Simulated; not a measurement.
# Charge state +1 of Be_Zn in ZnO (P6_3mc)

Wanted: the geometry of Be_Zn at charge +1 in ZnO (P6_3mc), and the states that it brings. We take a cell of 72 host atoms with 1 Zn taken out and 1 Be put in.

Main program and level: unnamed code; plane-wave PAW DFT, r2SCAN; relaxation and single points of a defect supercell at fixed charge in a uniform background.

### 1. Starting point

The cell holds 72 atoms: 35 Zn, 36 O and 1 Be. Its edges and angles: a = 9.705 Å, b = 9.705 Å, c = 10.424 Å, α = 90.0°, β = 90.0°, γ = 120.0°. It derives from ZnO (space group P6_3mc). Nearest the centre at fractional (0.444, 0.556, 0.500): Be38 at 0.00 Å, O11 at 1.97 Å, O43 at 1.97 Å, O35 at 1.97 Å, O40 at 1.98 Å, Zn9 at 3.21 Å, Zn41 at 3.21 Å, Zn13 at 3.21 Å. The cell carries charge +1.

Coordinates:

```xyz
72
Lattice="9.7047 0.0000 0.0000 -4.8523 8.4045 0.0000 0.0000 0.0000 10.4244" Properties=species:S:1:pos:R:3 pbc="T T T"
Zn    1.6174    0.9338    2.6083
Zn    0.0000    1.8677    0.0022
O     1.6174    0.9338    4.5862
O     0.0000    1.8677    1.9801
Zn    1.6174    0.9338    7.8205
Zn    0.0000    1.8677    5.2144
O     1.6174    0.9338    9.7984
O     0.0000    1.8677    7.1923
Zn    0.0000    3.7353    2.6083
Zn   -1.6174    4.6692    0.0022
O     0.0000    3.7353    4.5862
O    -1.6174    4.6692    1.9801
Zn    0.0000    3.7353    7.8205
Zn   -1.6174    4.6692    5.2144
O     0.0000    3.7353    9.7984
O    -1.6174    4.6692    7.1923
Zn   -1.6174    6.5368    2.6083
Zn   -3.2349    7.4707    0.0022
O    -1.6174    6.5368    4.5862
O    -3.2349    7.4707    1.9801
Zn   -1.6174    6.5368    7.8205
Zn   -3.2349    7.4707    5.2144
O    -1.6174    6.5368    9.7984
O    -3.2349    7.4707    7.1923
Zn    4.8523    0.9338    2.6083
Zn    3.2349    1.8677    0.0022
O     4.8523    0.9338    4.5862
O     3.2349    1.8677    1.9801
Zn    4.8523    0.9338    7.8205
Zn    3.2349    1.8677    5.2144
O     4.8523    0.9338    9.7984
O     3.2349    1.8677    7.1923
Zn    3.2349    3.7353    2.6083
Zn    1.6174    4.6692    0.0022
O     3.2349    3.7353    4.5862
O     1.6174    4.6692    1.9801
Zn    3.2349    3.7353    7.8205
Be    1.6174    4.6692    5.2144
O     3.2349    3.7353    9.7984
O     1.6174    4.6692    7.1923
Zn    1.6174    6.5368    2.6083
Zn    0.0000    7.4707    0.0022
O     1.6174    6.5368    4.5862
O     0.0000    7.4707    1.9801
Zn    1.6174    6.5368    7.8205
Zn    0.0000    7.4707    5.2144
O     1.6174    6.5368    9.7984
O     0.0000    7.4707    7.1923
Zn    8.0872    0.9338    2.6083
Zn    6.4698    1.8677    0.0022
O     8.0872    0.9338    4.5862
O     6.4698    1.8677    1.9801
Zn    8.0872    0.9338    7.8205
Zn    6.4698    1.8677    5.2144
O     8.0872    0.9338    9.7984
O     6.4698    1.8677    7.1923
Zn    6.4698    3.7353    2.6083
Zn    4.8523    4.6692    0.0022
O     6.4698    3.7353    4.5862
O     4.8523    4.6692    1.9801
Zn    6.4698    3.7353    7.8205
Zn    4.8523    4.6692    5.2144
O     6.4698    3.7353    9.7984
O     4.8523    4.6692    7.1923
Zn    4.8523    6.5368    2.6083
Zn    3.2349    7.4707    0.0022
O     4.8523    6.5368    4.5862
O     3.2349    7.4707    1.9801
Zn    4.8523    6.5368    7.8205
Zn    3.2349    7.4707    5.2144
O     4.8523    6.5368    9.7984
O     3.2349    7.4707    7.1923
```

Screening for the image-charge correction: ε∞ = (5.30, 5.30, 5.34), ε0 = (10.07, 10.07, 10.93), from a response run on this crystal (DFPT, PBEsol) at that run's own cell.

The cell's shortest repeat is 9.7 Å.

The total moment is held at 1 μB.

### 2. Relaxation, r2SCAN

Each atom starts 0.05 Å or so off its site in a random direction: a symmetric start keeps its symmetry, and would miss off-centre moves and Jahn–Teller distortions. Forces are taken at one point at (¼, ¼, ¼). The cell holds 1 electron fewer than the neutral one, with a uniform background that keeps it neutral on the whole. The electron count is odd, so at least one spin is unpaired; this run locks the moment at 1 μB.

qp1_M1.relax/input.yaml reads:

```yaml
crystal:
  lattice:
    - [3.23489549, 0.0, 0.0]
    - [-1.61744775, 2.80150168, 0.0]
    - [0.0, 0.0, 5.2122085]
  atoms:
    - { symbol: Zn, position: [0.66666667, 0.33333333, 0.50041752] }
    - { symbol: Zn, position: [0.33333333, 0.66666667, 0.00041752] }
    - { symbol: O, position: [0.66666667, 0.33333333, 0.87989248] }
    - { symbol: O, position: [0.33333333, 0.66666667, 0.37989248] }
  supercell: [3, 3, 2]
  defects: [{ substitution: { at: 37, symbol: Be } }]
total_charge: 1
basis:
  ecutwfc: 500
  xc_grid: 2
hamiltonian:
  xc: r2scan
  pseudopotentials: { kind: paw, paw: { folder: soft_1 } }
kpoints:
  mp_grid: { grid: [1, 1, 1], shift: [0.25, 0.25, 0.25] }
magnetization:
  spin_polarized: true
  initial_magnetization: 1
  spin_locking: { lock_magnetization: hard }
scf:
  occupations: { method: fixed }
  max_iter: 60
output:
  forces: true
  charged_corrections: { epsilon: [5.3, 5.3, 5.34], static_epsilon: [10.07, 10.07, 10.93] }
relax:
  f_tol: 0.02
  max_steps: 80
  random_displacement: { amplitude: 0.05, seed: 8270 }
checkpoint:
  write: "../qp1_M1.relax.run"
  compress: false
  write_wavefunctions: true
  write_every: 100000
```

Run with:

```console
dft run input.yaml --threads 4 --pin off --max-ram 15073MiB --backend cpu --events-out ev --progress --plain --runs-dir out
```

Numbers of over 12 decimals in the logs are rounded to 6 here.

Output:

```text
[... repeated set-up lines and file paths are left out, and long positions are rounded to six places ...]
Warning: This run holds its total moment fixed (magnetization.spin_locking.lock_magnetization: hard) and mixes its density by anderson or broyden (scf.mixing.algorithm, typed or taken by auto). [...]
Engine: dft, aarch64-unknown-linux-gnu
Pseudopotentials: kind: paw
Pseudopotential: Zn, paw, valence charge 12, recommended cutoff 500 eV (meta_gga), soft_1/Zn.paw
Pseudopotential: O, paw, valence charge 6, recommended cutoff 500 eV (meta_gga), soft_1/O.paw
Pseudopotential: Be, paw, valence charge 2, recommended cutoff 500 eV (meta_gga), soft_1/Be.paw
Functional definition: r2SCAN
  parameter k0 = 0.174
  parameter k1 = 0.065
  parameter a1 = 4.9479
  exchange = r2scan_x(k0 = k0, k1 = k1, a1 = a1)
  correlation = r2scan_c
Crystal: 72 atoms, lattice volume = 850.248 Å³
Basis set: ecut = 500 eV, 21561 PW (Γ), exchange–correlation on 144×144×160 points (8 copies of the dense FFT grid, shifted against one another)
Bands: 391, of which v1, the nominal top of the filled ones, is band 319 counted from 1 (318 counted from 0)
Symmetry: 1 space group operations
k-points: 1
Non-local potential: Zn, projectors of the file, l = 0: 2, l = 1: 2, l = 2: 3, l = 3: 1
Non-local potential: O, projectors of the file, l = 0: 2, l = 1: 2, l = 2: 1
Non-local potential: Be, projectors of the file, l = 0: 2, l = 1: 2, l = 2: 1
PAW form: soft (Blöchl's): semilocal exchange-correlation on the pseudo side does not see the compensation charge
PAW frozen core: Zn, regenerated for the run's functional (the file was generated under x = pbe(κ = 0.804, μ = 0.219515), c = pbe(β = 0.066725))
PAW frozen core: O, regenerated for the run's functional (the file was generated under x = pbe(κ = 0.804, μ = 0.219515), c = pbe(β = 0.066725))
PAW frozen core: Be, regenerated for the run's functional (the file was generated under x = pbe(κ = 0.804, μ = 0.219515), c = pbe(β = 0.066725))
PAW one-centre angular grid: Zn, 590 points (default); XC on 160 Gauss nodes
PAW one-centre angular grid: O, 302 points (default); XC on 160 Gauss nodes
PAW one-centre angular grid: Be, 302 points (default); XC on 224 Gauss nodes
Initial density: superposition of atomic densities (chi_scale 0.1, normalization cell, long waves kept (reshape's long-wave potential 0.26 eV rms))
Starting moments: Σ|m| = 1 μB on 72 of 72 sites
Initial wavefunctions: pseudopotential atomic-orbital guess
Functional: x = r2scan, c = r2scan; τ floored in thin density (d = 2e-4 eV/Å³)
SCF iter   1: F=—  HF=-137013.494524 eV  |F-HF|=—  |Δ(HF+E_count)|=         —  Δρ=6.68e-2 (↑6.48e-2 ↓6.68e-2)  dr2=8.01e1  dr2_τ=3.89e-1  dr2_m=7.14e-2  M=1.000 μB ∫|m|=1.065 μB  β_m=1.20  ethr=3.10e-3  ⟨swp⟩=4.0  Hψ=2852  notcnv=0  defer=138
preconditioner: auto → Resta (q_TF=auto, 2.600 Å⁻¹)  ε∞=5.6  [insulator: Δε(μ)=0.029 eV  Ē_g=14.947 eV  n_scr=242 (ndim 8)  ℏωp=32.1 eV  f_vac=0.000  ε∞_Penn≈5.6]
spin=Collinear: Resta preconditioning applied to the charge; magnetization (m = ρ↑ − ρ↓) channel mixes plain (no charge-response kernel on spin).
SCF iter   2: F=—  HF=-136995.180739 eV  |F-HF|=—  |Δ(HF+E_count)|=    1.83e1  Δρ=3.50e-2 (↑3.50e-2 ↓3.41e-2)  dr2=2.53e1  dr2_τ=9.36e-2  dr2_m=2.60e-2  M=1.000 μB ∫|m|=1.197 μB  β_m=1.20  ethr=3.10e-3  ⟨swp⟩=2.0  Hψ=1424  notcnv=0  defer=138  κ⁻¹=1.0e0(r=1)
SCF iter   3: F=—  HF=-136991.768160 eV  |F-HF|=—  |Δ(HF+E_count)|=    3.41e0  Δρ=9.27e-3 (↑9.18e-3 ↓9.27e-3)  dr2=2.94e0  dr2_τ=1.78e-2  dr2_m=1.47e-2  M=1.000 μB ∫|m|=1.264 μB  β_m=1.20  ethr=3.10e-3  ⟨swp⟩=2.5  Hψ=1361  notcnv=0  defer=139  κ⁻¹=2.5e-2(r=2)
SCF iter   4: F=—  HF=-136991.289941 eV  |F-HF|=—  |Δ(HF+E_count)|=   4.78e-1  Δρ=5.30e-3 (↑5.27e-3 ↓5.30e-3)  dr2=8.22e-1  dr2_τ=8.64e-3  dr2_m=4.58e-3  M=1.000 μB ∫|m|=1.230 μB  β_m=1.20  ethr=4.61e-4  ⟨swp⟩=2.0  Hψ=1322  notcnv=0  defer=141  κ⁻¹=1.4e-2(r=3)
SCF iter   5: F=—  HF=-136991.715849 eV  |F-HF|=—  |Δ(HF+E_count)|=   4.26e-1  Δρ=4.00e-3 (↑4.00e-3 ↓3.97e-3)  dr2=2.31e-1  dr2_τ=2.06e-3  dr2_m=3.18e-4  M=1.000 μB ∫|m|=1.242 μB  β_m=1.20  ethr=1.29e-4  ⟨swp⟩=2.0  Hψ=1227  notcnv=0  defer=141  κ⁻¹=1.2e-3(r=4)
SCF iter   6: F=—  HF=-136991.860358 eV  |F-HF|=—  |Δ(HF+E_count)|=   1.45e-1  Δρ=1.84e-3 (↑1.64e-3 ↓1.84e-3)  dr2=5.40e-2  dr2_τ=4.55e-4  dr2_m=8.99e-4  M=1.000 μB ∫|m|=1.247 μB  β_m=1.20  ethr=3.63e-5  ⟨swp⟩=2.5  Hψ=1220  notcnv=0  defer=141  κ⁻¹=5.9e-4(r=5)
SCF iter   7: F=—  HF=-136991.844008 eV  |F-HF|=—  |Δ(HF+E_count)|=   1.64e-2  Δρ=6.06e-4 (↑6.06e-4 ↓6.01e-4)  dr2=7.66e-3  dr2_τ=7.21e-5  dr2_m=3.26e-5  M=1.000 μB ∫|m|=1.244 μB  β_m=1.20  ethr=8.48e-6  ⟨swp⟩=3.0  Hψ=1211  notcnv=0  defer=141  κ⁻¹=9.7e-5(r=6)
SCF iter   8: F=—  HF=-136991.838495 eV  |F-HF|=—  |Δ(HF+E_count)|=   5.51e-3  Δρ=3.81e-4 (↑3.81e-4 ↓3.78e-4)  dr2=1.76e-3  dr2_τ=2.16e-5  dr2_m=5.65e-6  M=1.000 μB ∫|m|=1.244 μB  β_m=1.20  ethr=1.20e-6  ⟨swp⟩=2.0  Hψ=1352  notcnv=0  defer=141  κ⁻¹=1.3e-5(r=7)
SCF iter   9: F=—  HF=-136991.846576 eV  |F-HF|=—  |Δ(HF+E_count)|=   8.08e-3  Δρ=3.51e-4 (↑3.26e-4 ↓3.51e-4)  dr2=1.32e-3  dr2_τ=7.08e-6  dr2_m=9.42e-6  M=1.000 μB ∫|m|=1.244 μB  β_m=1.20  ethr=2.76e-7  ⟨swp⟩=2.0  Hψ=1274  notcnv=0  defer=141  κ⁻¹=6.7e-6(r=8)
SCF iter  10: F=—  HF=-136991.849366 eV  |F-HF|=—  |Δ(HF+E_count)|=   2.79e-3  Δρ=2.08e-4 (↑2.01e-4 ↓2.08e-4)  dr2=7.53e-4  dr2_τ=2.24e-6  dr2_m=1.60e-6  M=1.000 μB ∫|m|=1.244 μB  β_m=1.20  ethr=2.08e-7  ⟨swp⟩=2.0  Hψ=1203  notcnv=0  defer=141  κ⁻¹=1.9e-6(r=8)
SCF iter  11: F=—  HF=-136991.848968 eV  |F-HF|=—  |Δ(HF+E_count)|=   3.97e-4  Δρ=1.13e-4 (↑1.07e-4 ↓1.13e-4)  dr2=2.62e-4  dr2_τ=8.69e-7  dr2_m=5.76e-7  M=1.000 μB ∫|m|=1.244 μB  β_m=1.20  ethr=1.18e-7  ⟨swp⟩=1.0  Hψ=650  notcnv=0  defer=141  κ⁻¹=8.7e-6(r=8)
SCF iter  12: F=—  HF=-136991.848743 eV  |F-HF|=—  |Δ(HF+E_count)|=   2.26e-4  Δρ=3.30e-5 (↑3.30e-5 ↓3.29e-5)  dr2=2.41e-5  dr2_τ=3.48e-7  dr2_m=4.85e-8  M=1.000 μB ∫|m|=1.244 μB  β_m=1.20  ethr=4.11e-8  ⟨swp⟩=2.0  Hψ=1096  notcnv=0  defer=141  κ⁻¹=5.1e-6(r=8)
SCF iter  13: F=—  HF=-136991.848751 eV  |F-HF|=—  |Δ(HF+E_count)|=   7.82e-6  Δρ=1.57e-5 (↑1.48e-5 ↓1.57e-5)  dr2=3.92e-6  dr2_τ=6.00e-8  dr2_m=9.21e-8  M=1.000 μB ∫|m|=1.244 μB  β_m=1.20  ethr=1.57e-9  ⟨swp⟩=3.0  Hψ=2064  notcnv=0  κ⁻¹=1.4e-5(r=8)
SCF iter  14: F=-136991.848754 eV  HF=-136991.848754 eV  |F-HF|=4.42e-7  |Δ(HF+E_count)|=   3.28e-6  Δρ=5.05e-6 (↑4.97e-6 ↓5.05e-6)  dr2=5.18e-7  dr2_τ=1.10e-8  dr2_m=3.84e-9  M=1.000 μB ∫|m|=1.244 μB  ethr=6.16e-10  ⟨swp⟩=3.0  Hψ=1991  notcnv=0
SCF 1 converged in 14 iterations: F = -136991.848754 eV  dr2 = 5.18e-7
[...]
relax step   4: F+E_penalty+E_count = -136994.31742657 eV  Δ(F+E_penalty+E_count) = -1.778e-2 eV  max|allowed force component| = 8.217e-2 eV/Å  Δτ_max = 0.0304 Å  (8 SCF iters, dr2 threshold 5.55e-6 eV, accepted)
relax step   5: F+E_penalty+E_count = -136994.31751195 eV  Δ(F+E_penalty+E_count) = -8.538e-5 eV  max|allowed force component| = 1.745e-1 eV/Å  Δτ_max = 0.0284 Å  (8 SCF iters, dr2 threshold 4.22e-7 eV, accepted)
relax step   6: F+E_penalty+E_count = -136994.31987500 eV  Δ(F+E_penalty+E_count) = -2.363e-3 eV  max|allowed force component| = 1.896e-2 eV/Å  Δτ_max = 0.0229 Å  (7 SCF iters, dr2 threshold 2.31e-6 eV, accepted)
iter 1 solved again at ethr=3.66e-11 eV; its pass at ethr=3.10e-3 eV (dr2=2.33e-7 eV) is discarded
SCF iter   1: F=—  HF=-136994.319875 eV  |F-HF|=—  |Δ(HF+E_count)|=         —  Δρ=2.81e-6 (↑2.81e-6 ↓2.80e-6)  dr2=2.33e-7  dr2_τ=2.15e-9  dr2_m=4.65e-9  M=1.000 μB ∫|m|=1.248 μB  β_m=1.20  ethr=3.66e-11  ⟨swp⟩=1.0  Hψ=1972  notcnv=0  defer=132
SCF iter   2: F=—  HF=-136994.319875 eV  |F-HF|=—  |Δ(HF+E_count)|=   4.75e-8  Δρ=2.00e-6 (↑2.00e-6 ↓1.98e-6)  dr2=1.40e-7  dr2_τ=7.49e-10  dr2_m=1.56e-10  M=1.000 μB ∫|m|=1.248 μB  β_m=1.20  ethr=3.66e-11  ⟨swp⟩=1.0  Hψ=650  notcnv=0  defer=132  κ⁻¹=1.0e0(r=1)
SCF iter   3: F=-136994.319875 eV  HF=-136994.319875 eV  |F-HF|=2.04e-9  |Δ(HF+E_count)|=   4.87e-8  Δρ=9.64e-7 (↑9.43e-7 ↓9.64e-7)  dr2=4.31e-8  dr2_τ=2.25e-10  dr2_m=5.58e-10  M=1.000 μB ∫|m|=1.248 μB  ethr=1.57e-11  ⟨swp⟩=3.0  Hψ=1998  notcnv=0
SCF 7 converged in 3 iterations: F = -136994.319875 eV  dr2 = 4.31e-8
relax step   7: F+E_penalty+E_count = -136994.31987506 eV  Δ(F+E_penalty+E_count) = -5.492e-8 eV  max|allowed force component| = 1.898e-2 eV/Å  Δτ_max = 0.0000 Å  (3 SCF iters, accepted)
NSCF: frozen V_eff on 1 k-points
the band table was solved once a step of the walk had ended and its energy, with any forces and stress, was formed, with the checks that follow a solve (3069 applications of the Hamiltonian). They found nothing against the state; [...]
iter 1 solved again at ethr=6.77e-12 eV; its pass at ethr=3.10e-3 eV (dr2=4.31e-8 eV) is discarded
SCF iter   1: F=—  HF=-136994.319875 eV  |F-HF|=—  |Δ(HF+E_count)|=         —  Δρ=9.63e-7 (↑9.42e-7 ↓9.63e-7)  dr2=4.30e-8  dr2_τ=2.26e-10  dr2_m=5.57e-10  M=1.000 μB ∫|m|=1.248 μB  β_m=1.20  ethr=6.77e-12  ⟨swp⟩=1.0  Hψ=2172  notcnv=0
SCF iter   2: F=-136994.319875 eV  HF=-136994.319875 eV  |F-HF|=2.53e-9  |Δ(HF+E_count)|=   3.90e-9  Δρ=7.34e-7 (↑7.28e-7 ↓7.34e-7)  dr2=2.96e-8  dr2_τ=1.04e-10  dr2_m=2.57e-11  M=1.000 μB ∫|m|=1.248 μB  ethr=6.76e-12  ⟨swp⟩=2.0  Hψ=1427  notcnv=0
SCF 8 converged in 2 iterations: F = -136994.319875 eV  dr2 = 2.96e-8
NSCF: frozen V_eff on 1 k-points
the band table was solved once a step of the walk had ended and its energy, with any forces and stress, was formed, with the checks that follow a solve (2203 applications of the Hamiltonian). They found nothing against the state; [...]
SCF converged after 2 iterations
Stability not checked: this state was not tested for a lower state beside it, because the mixer in use, unlike msr1, does not test its closes by its own steps (another_mixer; see scf.mixing.algorithm and scf.lower_state_search)
Magnetization: 1.0000 μB (319.0000 up, 318.0000 down)
Absolute magnetization: 1.2522 μB (∫|ρ↑−ρ↓|, with the PAW one-centre terms)
Spin contamination: 0.0008 ħ² per cell (⟨S²⟩ above its minimum at these occupations)
Per-site moments (μB) at R_I (Å): [(0.00872435, 0.813233), (0.00958623, 0.814836), (0.021719, 0.812934), [... 69 left out ...]
Free energy (F): -136994.319875 eV
Harris-Foulkes:  -136994.319875 eV  (|F-HF|=2.53e-9)
Internal energy: -136994.319875 eV  (E = F + TS)
E sigma→0 (E₀):  -136994.319875 eV
Fermi energy:    6.433835 (↑ 6.433835, ↓ 6.420684) eV
--- Per-component energies (eV) ---
  E_band       = 714.234763
  E_kinetic    = 11180.616921
  E_local      = -78573.539737  (includes V_loc(G=0)·N_el)
  E_nonlocal   = 30965.816598
  E_hartree    = 29630.636686
  E_xc         = -4981.202301
  E_vxc        = -5438.802904  (∫ρ·V_xc dr)
  E_paw        = -73132.117066  (= ΣΔE_a)
  E_vpaw       = -17002.265377  (= ΣTr[D̂ρ^β])
  E_aug_tail   = 0.011842  (compensation charges beyond the density's cutoff)
  E_vtau       = 321.124561  (kinetic-family band-sum trace: ∫τ·v_τ [+ j·A + Jᵃ·Aᵃ] dr)
  E_ewald      = -52076.989320
  E_core_change = -7.553498  (= ΣΔE_core)
  E_smearing   = -0.000000  (= −TS)
  E_closure    = -0.000000  (closes the sum)
  E_deformation_potential = 14.014520  (in the stress; not in F)
  Σ components = -136994.319875   (vs F -136994.319875, Δ=0.00e0)
--- Forces (eV/Å), atoms counted from 1 ---
  atom   1  Zn     0.00414287     0.00157646     0.00090506
  atom   2  Zn     0.00066131     0.00187028    -0.00112835
  [... 6 atoms left out ...]
  atom   9  Zn     0.00063521     0.00304401     0.00070490
  [... 1 atom left out ...]
  atom  11  O      0.00437772     0.01363488    -0.00482342
  [... 1 atom left out ...]
  atom  13  Zn    -0.00207708     0.00769948     0.00258740
  [... 19 atoms left out ...]
  atom  33  Zn     0.00329743    -0.00234455     0.00861043
  [... 1 atom left out ...]
  atom  35  O      0.00012241    -0.00131700    -0.00407799
  [... 2 atoms left out ...]
  atom  38  Be     0.01352129    -0.00831384    -0.00611676
  [... 1 atom left out ...]
  atom  40  O      0.00361177     0.00028662     0.01912358
  atom  41  Zn    -0.00233559    -0.00192733    -0.00078611
  [... 1 atom left out ...]
  atom  43  O     -0.00977641    -0.01260724    -0.00205589
  [... 1 atom left out ...]
  atom  45  Zn    -0.00664218    -0.00269607     0.00249621
  [... 27 atoms left out ...]
  max |Σ_I F_I| component: 9.44e-3 eV/Å
--- Charged-cell corrections in eV (Makov–Payne, q = +1.000 e, ε = [10.070, 10.070, 10.930]) ---
  F (periodic)     = -136994.319875  (uncorrected; the corrections below are reported, never added to it)
  E_corr1          = +0.209311  (monopole, q²α_M/2ε̄L, of the cell on which ε is isotropic)
  F Makov-Payne    = -136994.110564  (F + E_corr1; no measured alignment; for a localised charge, not one spread in a band: unchecked)
  no potential alignment in this run, which stands beside a crystal: run the host's input off dft write-host-input, and read the two finished runs by dft place-levels (neither reads a slab, a wire or a sheet, whose cell leaves a vacuum)
--- Band table (eV) ---
  k-point 0 ↑: bands = ["-12.2522", "-12.1411", "-12.1103", "-12.0756", [... 383 left out ...] "17.6027", "17.6118", "17.6661", "17.6707"]
  k-point 0 ↓: bands = ["-12.2129", "-12.1009", "-12.0676", "-12.0341", [... 383 left out ...] "17.6049", "17.6152", "17.6677", "17.6726"]
--- Relaxed structure (7 steps of the walk, 7 accepted, 0 SCFs on fresh bases) ---
  F+E_penalty+E_count = -136994.31987506 eV   max|allowed force component| = 1.898e-2 eV/Å
  atoms:
    - { symbol: Zn, position: [0.221807, 0.111321, 0.249537] }
    - { symbol: Zn, position: [0.111621, 0.224853, 0.000572] }
    [... 6 atoms left out ...]
    - { symbol: Zn, position: [0.226951, 0.447039, 0.257319] }
    [... 1 atom left out ...]
    - { symbol: O, position: [0.249806, 0.458847, 0.448672] }
    [... 1 atom left out ...]
    - { symbol: Zn, position: [0.227038, 0.447097, 0.743154] }
    [... 19 atoms left out ...]
    - { symbol: Zn, position: [0.552281, 0.446946, 0.257476] }
    [... 1 atom left out ...]
    - { symbol: O, position: [0.540841, 0.458541, 0.448848] }
    [... 2 atoms left out ...]
    - { symbol: Be, position: [0.443929, 0.555485, 0.502363] }
    [... 1 atom left out ...]
    - { symbol: O, position: [0.443884, 0.555369, 0.665190] }
    - { symbol: Zn, position: [0.552268, 0.772345, 0.257295] }
    [... 1 atom left out ...]
    - { symbol: O, position: [0.540526, 0.749592, 0.448655] }
    [... 1 atom left out ...]
    - { symbol: Zn, position: [0.552132, 0.772109, 0.743166] }
    [... 27 atoms left out ...]
```

Wall time 8.6 min (4 threads of Arm Neoverse V1, shared host); peak memory 5 GiB; 34 min of CPU time.

The steps of the relaxation:

```tsv
step	energy less that of the first step (eV)	largest force component (eV/Å)
1	0.0000	2.3407
2	-1.6650	1.3570
3	-2.4509	0.2980
4	-2.4687	0.0822
5	-2.4688	0.1745
6	-2.4711	0.0190
7	-2.4711	0.0190
```

The atoms that moved most (Å, from the sites as typed, ahead of the random displacement, the mean shift of all atoms taken out):

```tsv
atom	dx	dy	dz	length
O40	0.002	-0.001	-0.258	0.258
O35	-0.205	0.119	0.093	0.254
O11	0.204	0.122	0.091	0.254
O43	-0.003	-0.236	0.091	0.253
Zn45	0.000	-0.047	-0.074	0.087
Zn33	-0.038	0.022	0.076	0.087
Zn13	0.040	0.023	-0.074	0.087
Zn9	0.039	0.022	0.074	0.087
```

The largest force component ends at 0.0190 eV/Å, within the tolerance of 0.02 eV/Å. The energy fell by 2.47 eV, counted from the randomly displaced start.

Neighbours of Be38 at the end:

```tsv
atom	distance (Å)
O40	1.697
O35	1.722
O43	1.725
O11	1.725
Zn45	3.101
Zn37	3.102
Zn13	3.102
Zn33	3.137
Zn41	3.138
Zn9	3.139
Zn70	3.177
Zn62	3.178
Zn30	3.178
Zn6	3.179
Zn46	3.181
Zn14	3.182
```

[end of part 1 of 2]

[Logs are printed without paths, hosts, clocks, repeated set-up lines and the standing remarks that a program may print on its own settings, such as how far it seeks lower states.]

[Hosts, paths, dates, database ids (printed as entryN), source tags and the programs' standing remarks are cut or masked in the printed files.]

[A defect's name tells the site on which it was built; relaxed atoms can leave that site.]

[For some hosts the program warned that the k-mesh of the response run may be too coarse for force constants and the static dielectric constant; such warnings are not shown here.]
